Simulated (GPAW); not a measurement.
# S K ELNES/XANES of Li2S (P6_3/mmc) from DFT, part 2 of 3

Aim: the near-edge shape at the S K edge of Li2S (P6_3/mmc), and what the core hole does to it.

GPAW 26.7.0; X-ray absorption from dipole matrix elements to empty bands, plane-wave PAW LDA.

So far. Step 2 (The field without a hole): The mesh shows a gap of 3.09 eV, so the hole is first treated in a charged cell, without the excited electron. Step 3 (Spectrum without a core hole, S atom 1): Main maxima below 24 eV (height): 1.3 eV (0.67), 5.0 eV (2.41), 10.7 eV (1.09) and 13.7 eV (1.04). A K edge sees empty p states on the absorber.

## 5. Spectrum with FCH, S atom 1

The holes are 6.8 Å apart. In GPAW the data set carries the hole's charge, so charge=0 means a charged cell and charge=-1 a neutral one. The excited electron is left out and a uniform background balances the charge. After the field has converged, empty bands are computed with the density fixed and the dipole matrix elements are summed.

Input file xas.py:

```python
import numpy as np
from ase import Atoms
from ase.parallel import parprint, paropen
from gpaw import GPAW, PW, FermiDirac, Mixer, MixerDif, setup_paths
from gpaw.test import gen
setup_paths.insert(0, '.')
gen('S', name='fch1s', xcname='LDA', corehole=(1, 0, 1), write_xml=True)
from gpaw.mpi import world
world.barrier()

atoms = Atoms('S6Li12',
    cell=[[0, 6.80576801, 0],
     [-5.89396799, 3.40288401, 0],
     [0, 0, 7.107135]],
    scaled_positions=[[0.33333333, 0.66666667, 0.75],
     [0.66666667, 0, 0.75],
     [0, 0.33333333, 0.75],
     [0.33333333, 0, 0.25],
     [0.66666667, 0.33333333, 0.25],
     [0, 0.66666667, 0.25],
     [0.33333333, 0, 0.592125],
     [0.66666667, 0.33333333, 0.592125],
     [0, 0.66666667, 0.592125],
     [0.33333333, 0, 0.907875],
     [0.66666667, 0.33333333, 0.907875],
     [0, 0.66666667, 0.907875],
     [0.33333333, 0.66666667, 0.407875],
     [0.66666667, 0, 0.407875],
     [0, 0.33333333, 0.407875],
     [0.33333333, 0.66666667, 0.092125],
     [0.66666667, 0, 0.092125],
     [0, 0.33333333, 0.092125]],
    pbc=True)
atoms.calc = calc = GPAW(legacy_gpaw=True, mode=PW(500, force_complex_dtype=True), xc='LDA', setups={0: 'fch1s'},
    kpts={'size': (3, 3, 3), 'gamma': True}, occupations=FermiDirac(0.02),
    charge=0, mixer=Mixer(0.1, 5, 50), maxiter=150,
    convergence={'density': 0.0001, 'eigenstates': 1e-6}, txt='scf.txt')
energy = atoms.get_potential_energy() + calc.get_reference_energy()
ef = calc.get_fermi_level()
out = dict(energy=energy, fermi=ef, forces=atoms.get_forces().tolist())
parprint(f'all-electron energy {energy:.4f} eV, Fermi level {ef:.4f} eV')
ev = np.array([[calc.get_eigenvalues(k, s) for k in range(len(calc.get_ibz_k_points()))] for s in range(calc.get_number_of_spins())])
out['homo'], out['lumo'], out['counts'] = ev[ev < ef].max(), ev[ev > ef].min(), sorted(set((ev < ef).sum((0, 2)).tolist()))
out['filled'] = (ev[:, 0] < ef).sum(1).tolist()

from ase.units import Ha
from gpaw.xas import dipole_matrix_elements
nb = int(calc.get_number_of_electrons() / 2) + 172
top, nb = nb, nb + 8 + nb // 12
nscf = calc.fixed_density(kpts={'size': (4, 4, 3), 'gamma': True}, nbands=nb,
    convergence={'bands': top, 'eigenstates': 5e-3}, maxiter=60, txt='nscf.txt')
cell = atoms.cell.array
ops = [cell.T @ U.T @ np.linalg.inv(cell.T) for U in nscf.wfs.kd.symmetry.op_scc]
filled = [24]  # bands filled in the ground state, by spin
E = np.arange(-6, 34, 0.1)
fwhm = np.interp(E, [4, 25], [0.9, 3.5])
Y, X, zero, highest = 0, 0, 1e9, 1e9
for spin in range(nscf.get_number_of_spins()):
    wfs = nscf.wfs
    mine = wfs.bd.get_slice()  # this rank's bands
    A = dipole_matrix_elements(wfs.setups[0])
    eps = np.zeros((wfs.kd.nibzkpts, nb))
    d = np.zeros((3, A.shape[1], wfs.kd.nibzkpts, nb), complex)
    for kpt in wfs.kpt_u:
        if kpt.s == spin and 0 in kpt.P_ani:
            eps[kpt.k, mine] = kpt.eps_n * Ha
            d[:, :, kpt.k, mine] = (kpt.weight * wfs.nspins / 2) ** 0.5 * np.inner(A, kpt.P_ani[0])
    world.sum(eps)
    world.sum(d)
    T = np.einsum('amkn,bmkn->abkn', d, d.conj()).real
    T = sum(np.einsum('ai,ijkn,bj->abkn', R, T, R) for R in ops) / len(ops)
    empty = np.ones_like(eps, bool) & (np.arange(nb) >= filled[spin])
    zero, highest = min(zero, eps[empty].min()), min(highest, eps[:, top - 1].min())
    lines = [(eps, T, empty)] if spin == 0 else lines + [(eps, T, empty)]
for eps, T, empty in lines:
    f = np.einsum('aakn->akn', T).reshape(3, -1)
    x = eps.ravel() - zero
    w = np.interp(x, E, fwhm) / 2.35482
    g = np.exp(-0.5 * ((E[:, None] - x) / w) ** 2) / (w * (2 * np.pi) ** 0.5)
    Y = Y + (f * empty.ravel()) @ g.T
    X = X + (f * ~empty.ravel()) @ g.T
out.update(E=E.round(2).tolist(), xas=Y.tolist(), xes=X.tolist(), zero=zero, valid=highest - zero, nk=len(eps), nb=nb)
for i in range(0, len(E), 10):
    parprint(f'{E[i]:7.2f}', *(f'{v:10.3e}' for v in Y[:, i]))
import json
with paropen('out.json', 'w') as f:
    json.dump(out, f)
```

The run is started by

```sh
$ OMP_NUM_THREADS=1 mpirun -n 4 gpaw python xas.py
```

Numbers of over 12 decimals in the logs are rounded to 6 here.

Log:

```text
Input parameters:
  convergence: {density: 0.0001,
                eigenstates: 1e-06}
  kpts: {gamma: True,
         size: (3, 3, 3)}
  maxiter: 150
  mixer: {backend: pulay,
          beta: 0.1,
          method: separate,
          nmaxold: 5,
          weight: 50}
  mode: {ecut: 500.0,
         force_complex_dtype: True,
         name: pw}
  occupations: {fixmagmom: False,
                name: fermi-dirac,
                width: 0.02}
  setups: {0: fch1s}

Initialize ...

[... PAW data sets ...]

Reference energy: -64857.779342  # eV

Spin-paired calculation

[... convergence settings ...]
Symmetries present (total): 1
  [... symmetry matrices ...]

27 k-points: 3 x 3 x 3 Monkhorst-Pack grid
14 k-points in the irreducible part of the Brillouin zone
       k-points in crystal coordinates                weights
   0:     0.00000000    0.00000000    0.00000000          1/27
   1:     0.00000000    0.00000000    0.33333333          2/27
   2:     0.00000000    0.33333333   -0.33333333          2/27
   3:     0.00000000    0.33333333    0.00000000          2/27
   4:     0.00000000    0.33333333    0.33333333          2/27
   5:     0.33333333   -0.33333333   -0.33333333          2/27
   6:     0.33333333   -0.33333333    0.00000000          2/27
   7:     0.33333333   -0.33333333    0.33333333          2/27
   8:     0.33333333    0.00000000   -0.33333333          2/27
   9:     0.33333333    0.00000000    0.00000000          2/27
          ...
  13:     0.33333333    0.33333333    0.33333333          2/27

Wave functions: Plane wave expansion
  Cutoff energy: 500.000 eV
  Number of coefficients (min, max): 7225, 7262
  Pulay-stress correction: 0.000000 eV/Ang^3 (de/decut=0.000000)
  Using FFTW library
  Wavefunction extrapolation:
    Improved wavefunction reuse through dual PAW basis

Occupation numbers: Fermi-Dirac:
  width: 0.0200  # eV

Eigensolver
   Davidson(niter=2)

Densities:
  Coarse grid: 36*36*40 grid
  Fine grid: 72*72*80 grid
  Total Charge: 1.000000

Density mixing:
  Method: separate
  Backend: pulay
  Linear mixing parameter: 0.1
  old densities: 5
  Width of damping distribution: 1.1
  Damping of long wavelength oscillations: 50

[... Hamiltonian set-up ...]
Number of atoms: 18
Number of atomic orbitals: 72
Number of bands in calculation: 33
Number of valence electrons: 48
Bands to converge: occupied

... initialized

Initializing position-dependent things.

Density initialized from atomic densities
Creating initial wave functions:
  33 bands from LCAO basis set

              Li

        Li    Li Li

        Li  S    Li
         Li   S   Li

        SLi Li   SLi

            Li

Atomic positions and initial magnetic moments

Positions:
   0 S     -3.929312    4.537179    5.330351    ( 0.0000,  0.0000,  0.0000)
   1 S      0.000000    4.537179    5.330351    ( 0.0000,  0.0000,  0.0000)
   2 S     -1.964656    1.134295    5.330351    ( 0.0000,  0.0000,  0.0000)
   3 S      0.000000    2.268589    1.776784    ( 0.0000,  0.0000,  0.0000)
   4 S     -1.964656    5.671473    1.776784    ( 0.0000,  0.0000,  0.0000)
   5 S     -3.929312    2.268589    1.776784    ( 0.0000,  0.0000,  0.0000)
   6 Li     0.000000    2.268589    4.208312    ( 0.0000,  0.0000,  0.0000)
[...]
15 Li    -3.929312    4.537179    0.654745    ( 0.0000,  0.0000,  0.0000)
  16 Li     0.000000    4.537179    0.654745    ( 0.0000,  0.0000,  0.0000)
  17 Li    -1.964656    1.134295    0.654745    ( 0.0000,  0.0000,  0.0000)

Unit cell:
           periodic     x           y           z      points  spacing
  1. axis:    yes    0.000000    6.805768    0.000000    36     0.1637
  2. axis:    yes   -5.893968    3.402884    0.000000    36     0.1637
  3. axis:    yes    0.000000    0.000000    7.107135    40     0.1777

  Lengths:   6.805768   6.805768   7.107135
  Angles:   90.000000  90.000000  60.000000

Effective grid spacing dv^(1/3) = 0.1765

iter:   1   -90.182322
iter:   2   -89.764953   -1.81  -0.93
iter:   3   -88.945795   -1.72  -0.98
iter:   4   -88.906801   -3.26  -1.29
iter:   5   -88.888613   -2.59  -1.35
iter:   6   -88.882217   -3.64  -2.15
iter:   7   -88.882846c  -3.58  -2.28
iter:   8   -88.880655c  -4.39  -2.51
iter:   9   -88.880570c  -4.38  -2.72
iter:  10   -88.880407c  -5.30  -3.01
iter:  11   -88.880405c  -6.37c -3.45
iter:  12   -88.880403c  -6.40c -3.53
iter:  13   -88.880402c  -6.41c -3.66
iter:  14   -88.880399c  -7.25c -3.95
iter:  15   -88.880399c  -7.91c -4.27c

Converged after 15 iterations.

Dipole moment: (-0.423851, -0.244711, 1.002162) |e|*Ang

Energy contributions relative to reference atoms: (reference = -64857.779342)

Kinetic:        +68.553895
Potential:      -80.890162
External:        +0.000000
XC:             -76.413810
Entropy (-ST):   -0.000000
Local:           -0.130323
SIC:             +0.000000
--------------------------
Free energy:    -88.880399
Extrapolated:   -88.880399

Showing only first 2 kpts
 Kpt  Band  Eigenvalues  Occupancy
  0    22      1.71672    2.00000
  0    23      1.71672    2.00000
  0    24      4.50871    0.00000
  0    25      4.50871    0.00000

  1    22      1.67781    2.00000
  1    23      1.67781    2.00000
  1    24      5.30818    0.00000
[...]
Fermi level: 2.96008

Gap: 2.792 eV
Transition (v -> c):
  (s=0, k=0, n=23, [0.00, 0.00, 0.00]) -> (s=0, k=0, n=24, [0.00, 0.00, 0.00])
No difference between direct/indirect transitions

Forces in eV/Ang:
  0 S     0.00000    0.00000    0.00000
  1 S     0.00000   -0.00000   -0.00000
  2 S    -0.00000    0.00000    0.00000
  3 S     0.18292   -0.10561   -0.00000
  4 S    -0.18292   -0.10561    0.00000
  5 S     0.00000    0.21122   -0.00000
  6 Li   -0.40371    0.23308   -0.35400
[...]
15 Li    0.00000    0.00000    0.61421
 16 Li   -0.00000   -0.00000    0.13608
 17 Li   -0.00000    0.00000    0.13608
Scalar-relativistic atomic LDA calculation for S (Sulfur, Z=16)
Core hole in 1s state (1s occupation: 1.0)
450 radial gridpoints.
|------------------------------------------------|
|------------------------------------------------|
[... the atom generator's iteration count ...]

Energy contributions:
-------------------------
Kinetic:     +307.027779
XC:           -20.036781
Potential:   -593.463960
-------------------------
Total:       -306.472962

state      eigenvalue         ekin         rmax
-----------------------------------------------
1s^1.0 :   -94.587655   125.271961        0.063
2s^2.0 :    -9.346963    20.537295        0.374
2p^6.0 :    -7.528664    20.376522        0.303
3s^2.0 :    -1.141348     3.532854        1.290
3p^4.0 :    -0.722112     2.839097        1.384
-----------------------------------------------
(units: Bohr and Hartree)

Generating PAW setup
Kinetic energy of the core from tauc = 289.375410
Cutoffs:
rc(s)=1.840
rc(p)=1.850
rc(d)=1.700
rc(vbar)=1.720
rc(comp)=1.430
rc(nct)=1.850

Kinetic energy of the core states: 288.605682
Charge: 1.0
Core electrons: 9.0
Valence electrons: 6.0
Pseudo-core charge: 0.024693
Shape function alpha=4.890
Pseudo-electron charge 6.344591
state    eigenvalue         norm
--------------------------------
3s(2) :    -1.141348     1.235204
*s    :    -0.141348
3p(4) :    -0.722112     0.962372
*p    :     0.277888
*d    :     0.000000
--------------------------------

Diagonalizing with gridspacing h=0.050

state   all-electron     PAW
-------------------------------
3s:      -1.141348    -1.142157
3p:      -0.722112    -0.722797
*d:                   -0.153507
*f:                   -0.016109
-------------------------------
all-electron energy -64946.6597 eV, Fermi level 2.9601 eV
[...]
31.00  2.624e-06  2.624e-06  2.465e-06
  32.00  2.429e-06  2.429e-06  2.416e-06
  33.00  2.242e-06  2.240e-06  2.393e-06
```

Wall time 2.4 min (4 MPI ranks of Intel Xeon Platinum 8488C (Sapphire Rapids), shared host); peak memory 0.63 GiB; 9.5 min of CPU time.

The S K spectrum, S atom 1, full core hole (charged cell) (energy from the lowest empty level; intensity scaled to a mean of 1 over the first 20 eV; polarised curves are means over the symmetry-equivalent atoms):

```
E (eV)  isotropic  ε ⊥ c  ε ∥ c
 -2.00       0.00   0.00   0.00
 -1.25       0.00   0.00   0.00
 -0.50       0.00   0.00   0.00
  0.25       0.10   0.07   0.16
  1.00       0.74   0.54   1.14
  1.75       0.96   0.72   1.44
  2.50       1.05   1.12   0.90
  3.25       2.51   2.81   1.89
  4.00       2.70   2.56   2.97
  4.75       2.02   1.81   2.43
  5.50       1.26   1.38   1.02
  6.25       1.36   1.41   1.25
  7.00       0.83   0.89   0.70
  7.75       0.67   0.81   0.40
  8.50       0.71   0.70   0.74
  9.25       0.79   0.55   1.27
 10.00       0.96   0.65   1.56
 10.75       0.97   0.81   1.30
 11.50       0.87   0.82   0.97
 12.25       0.88   0.84   0.96
 13.00       0.95   0.95   0.94
 13.75       0.92   0.96   0.85
 14.50       0.81   0.82   0.78
 15.25       0.68   0.67   0.70
 16.00       0.60   0.60   0.60
 16.75       0.59   0.60   0.58
 17.50       0.64   0.66   0.61
 18.25       0.69   0.71   0.66
 19.00       0.72   0.74   0.67
 19.75       0.71   0.75   0.65
 20.50       0.70   0.74   0.61
 21.25       0.71   0.75   0.61
 22.00       0.73   0.78   0.63
 22.75       0.76   0.80   0.66
 23.50       0.79   0.83   0.71
 24.25       0.83   0.86   0.77
 25.00       0.87   0.89   0.83
 25.75       0.90   0.93   0.85
 26.50       0.92   0.95   0.87
 27.25       0.93   0.97   0.87
 28.00       0.94   0.98   0.87
 28.75       0.95   0.99   0.87
 29.50       0.97   1.00   0.89
 30.25       0.97   1.00   0.91
```

Main maxima below 24 eV (height): 1.6 eV (0.98), 3.7 eV (2.74), 6.0 eV (1.40), 10.4 eV (0.99) and 13.2 eV (0.95). 

The hole costs E(hole) − E(ground) = 2470.34 eV, and the lowest empty level of the hole cell on the spectrum's mesh lies at 4.51 eV, which puts the zero at 2474.85 eV. One term is added: -16.82 eV, since the hole is spin-paired here and a spin-polarised one costs that much less in the free atom (computed apart). The photon energy is then 2458.03 eV. The functional and the charged cell's background leave an error in such absolute values: in the free atom LDA prices this hole 9.1 eV below PBE (computed apart), and PBE is itself good to a few eV.

## 6. Excitation energy, S atom 1

With the excited electron kept in the cell the system stays neutral, and the energy difference is an excitation energy by itself. In a small cell that electron takes up a good share of the lowest empty band, or all of one, which shifts the value from the true onset.

Changed against the first core-hole run: core hole to XCH, with the smearing that suits a partly filled band.

Input file scf.py:

```python
import numpy as np
from ase import Atoms
from ase.parallel import parprint, paropen
from gpaw import GPAW, PW, FermiDirac, Mixer, MixerDif, setup_paths
from gpaw.test import gen
setup_paths.insert(0, '.')
gen('S', name='fch1s', xcname='LDA', corehole=(1, 0, 1), write_xml=True)
from gpaw.mpi import world
world.barrier()

atoms = Atoms('S6Li12',
    cell=[[0, 6.80576801, 0],
     [-5.89396799, 3.40288401, 0],
     [0, 0, 7.107135]],
    scaled_positions=[[0.33333333, 0.66666667, 0.75],
     [0.66666667, 0, 0.75],
     [0, 0.33333333, 0.75],
     [0.33333333, 0, 0.25],
     [0.66666667, 0.33333333, 0.25],
     [0, 0.66666667, 0.25],
     [0.33333333, 0, 0.592125],
     [0.66666667, 0.33333333, 0.592125],
     [0, 0.66666667, 0.592125],
     [0.33333333, 0, 0.907875],
     [0.66666667, 0.33333333, 0.907875],
     [0, 0.66666667, 0.907875],
     [0.33333333, 0.66666667, 0.407875],
     [0.66666667, 0, 0.407875],
     [0, 0.33333333, 0.407875],
     [0.33333333, 0.66666667, 0.092125],
     [0.66666667, 0, 0.092125],
     [0, 0.33333333, 0.092125]],
    pbc=True)
atoms.calc = calc = GPAW(legacy_gpaw=True, mode=PW(500, force_complex_dtype=True), xc='LDA', setups={0: 'fch1s'},
    kpts={'size': (3, 3, 3), 'gamma': True}, occupations=FermiDirac(0.04),
    charge=-1, mixer=Mixer(0.1, 5, 50), maxiter=150,
    convergence={'density': 0.0001, 'eigenstates': 1e-6}, txt='scf.txt')
energy = atoms.get_potential_energy() + calc.get_reference_energy()
ef = calc.get_fermi_level()
out = dict(energy=energy, fermi=ef, forces=atoms.get_forces().tolist())
parprint(f'all-electron energy {energy:.4f} eV, Fermi level {ef:.4f} eV')
ev = np.array([[calc.get_eigenvalues(k, s) for k in range(len(calc.get_ibz_k_points()))] for s in range(calc.get_number_of_spins())])
out['homo'], out['lumo'], out['counts'] = ev[ev < ef].max(), ev[ev > ef].min(), sorted(set((ev < ef).sum((0, 2)).tolist()))
out['filled'] = (ev[:, 0] < ef).sum(1).tolist()
import json
with paropen('out.json', 'w') as f:
    json.dump(out, f)
```

The run is started by

```sh
$ OMP_NUM_THREADS=1 mpirun -n 4 gpaw python scf.py
```

Log:

```text
Input parameters:
  charge: -1
  convergence: {density: 0.0001,
                eigenstates: 1e-06}
  kpts: {gamma: True,
         size: (3, 3, 3)}
  maxiter: 150
  mixer: {backend: pulay,
          beta: 0.1,
          method: separate,
          nmaxold: 5,
          weight: 50}
  mode: {ecut: 500.0,
         force_complex_dtype: True,
         name: pw}
  occupations: {fixmagmom: False,
[...]
--------------------------------
3s(2) :    -1.141348     1.235204
*s    :    -0.141348
3p(4) :    -0.722112     0.962372
*p    :     0.277888
*d    :     0.000000
--------------------------------

Diagonalizing with gridspacing h=0.050

state   all-electron     PAW
-------------------------------
3s:      -1.141348    -1.142157
3p:      -0.722112    -0.722797
*d:                   -0.153507
*f:                   -0.016109
-------------------------------
all-electron energy -64941.7544 eV, Fermi level 5.0257 eV
[key lines of the parts left out:]
Converged after 18 iterations.
Dipole moment: (-0.322944, -0.186452, 0.807773) |e|*Ang
Free energy:    -83.994129
Fermi level: 5.02567
```

Wall time 26 s (4 MPI ranks); peak memory 0.32 GiB; 1.7 min of CPU time.

The total-energy difference is 2475.24 eV. With the free-atom term of -16.82 eV for this edge, the photon energy is 2458.42 eV.

## 7. Cell without a hole, the energy reference

The cell and mesh change for the next run, so it gets a reference energy of its own.

Input file scf.py:

```python
import numpy as np
from ase import Atoms
from ase.parallel import parprint, paropen
from gpaw import GPAW, PW, FermiDirac, Mixer, MixerDif, setup_paths
from gpaw.test import gen
setup_paths.insert(0, '.')
gen('S', name='nch1s', xcname='LDA', corehole=(1, 0, 0), write_xml=True)
from gpaw.mpi import world
world.barrier()

atoms = Atoms('S2Li4',
    cell=[[1.964656, -3.40288401, 0],
     [-1.964656, -3.40288401, 0],
     [0, 0, -7.107135]],
    scaled_positions=[[0.33333333, 0.33333333, 0.25],
     [0.66666667, 0.66666667, 0.75],
     [0.66666667, 0.66666667, 0.407875],
     [0.66666667, 0.66666667, 0.092125],
     [0.33333333, 0.33333333, 0.592125],
     [0.33333333, 0.33333333, 0.907875]],
    pbc=True)
atoms.calc = calc = GPAW(legacy_gpaw=True, mode=PW(500, force_complex_dtype=True), xc='LDA', setups={0: 'nch1s'},
    kpts={'size': (5, 5, 3), 'gamma': True}, occupations=FermiDirac(0.02),
    charge=0, mixer=Mixer(0.1, 5, 50), maxiter=150,
    convergence={'density': 0.0001, 'eigenstates': 1e-6}, txt='scf.txt')
energy = atoms.get_potential_energy() + calc.get_reference_energy()
ef = calc.get_fermi_level()
out = dict(energy=energy, fermi=ef, forces=atoms.get_forces().tolist())
parprint(f'all-electron energy {energy:.4f} eV, Fermi level {ef:.4f} eV')
ev = np.array([[calc.get_eigenvalues(k, s) for k in range(len(calc.get_ibz_k_points()))] for s in range(calc.get_number_of_spins())])
out['homo'], out['lumo'], out['counts'] = ev[ev < ef].max(), ev[ev > ef].min(), sorted(set((ev < ef).sum((0, 2)).tolist()))
out['filled'] = (ev[:, 0] < ef).sum(1).tolist()
import json
with paropen('out.json', 'w') as f:
    json.dump(out, f)
```

Log:

```text
Input parameters:
  convergence: {density: 0.0001,
                eigenstates: 1e-06}
  kpts: {gamma: True,
         size: (5, 5, 3)}
  maxiter: 150
  mixer: {backend: pulay,
          beta: 0.1,
          method: separate,
          nmaxold: 5,
          weight: 50}
  mode: {ecut: 500.0,
         force_complex_dtype: True,
         name: pw}
  occupations: {fixmagmom: False,
                name: fermi-dirac,
[...]
--------------------------------
3s(2) :    -0.634959     1.191395
*s    :     0.365041
3p(4) :    -0.261139     0.997058
*p    :     0.738861
*d    :     0.000000
--------------------------------

Diagonalizing with gridspacing h=0.050

state   all-electron     PAW
-------------------------------
3s:      -0.634959    -0.635587
3p:      -0.261139    -0.261554
*d:                    0.043150
*f:                    0.074695
-------------------------------
all-electron energy -22472.3305 eV, Fermi level 2.7871 eV
[key lines of the parts left out:]
Converged after 12 iterations.
Dipole moment: (0.000000, -0.000000, 0.000000) |e|*Ang
Free energy:    -24.727473
Fermi level: 2.78712
```

It took 6.1 s on 4 MPI ranks; peak memory 0.2 GiB; 23 s of CPU time.

(Part 2 of 3 ends here.)

[Banner, clock and machine lines of the logs are left out without a mark of their own.]

[Logs are printed without paths, hosts, clocks, repeated set-up lines and the standing remarks that a program may print on its own settings, such as how far it seeks lower states.]

[Hosts, paths, dates, database ids (printed as entryN), source tags and the programs' standing remarks are cut or masked in the printed files.]

[Lists of maxima count a maximum above −3 eV only where it reaches 4 % of the highest in the window and stands out from its surroundings by 2 % of it (1.5 % where it reaches 55 %); shoulders and weaker maxima are passed over, and of the rest the first, up to two pre-edge ones and the few strongest are named.]
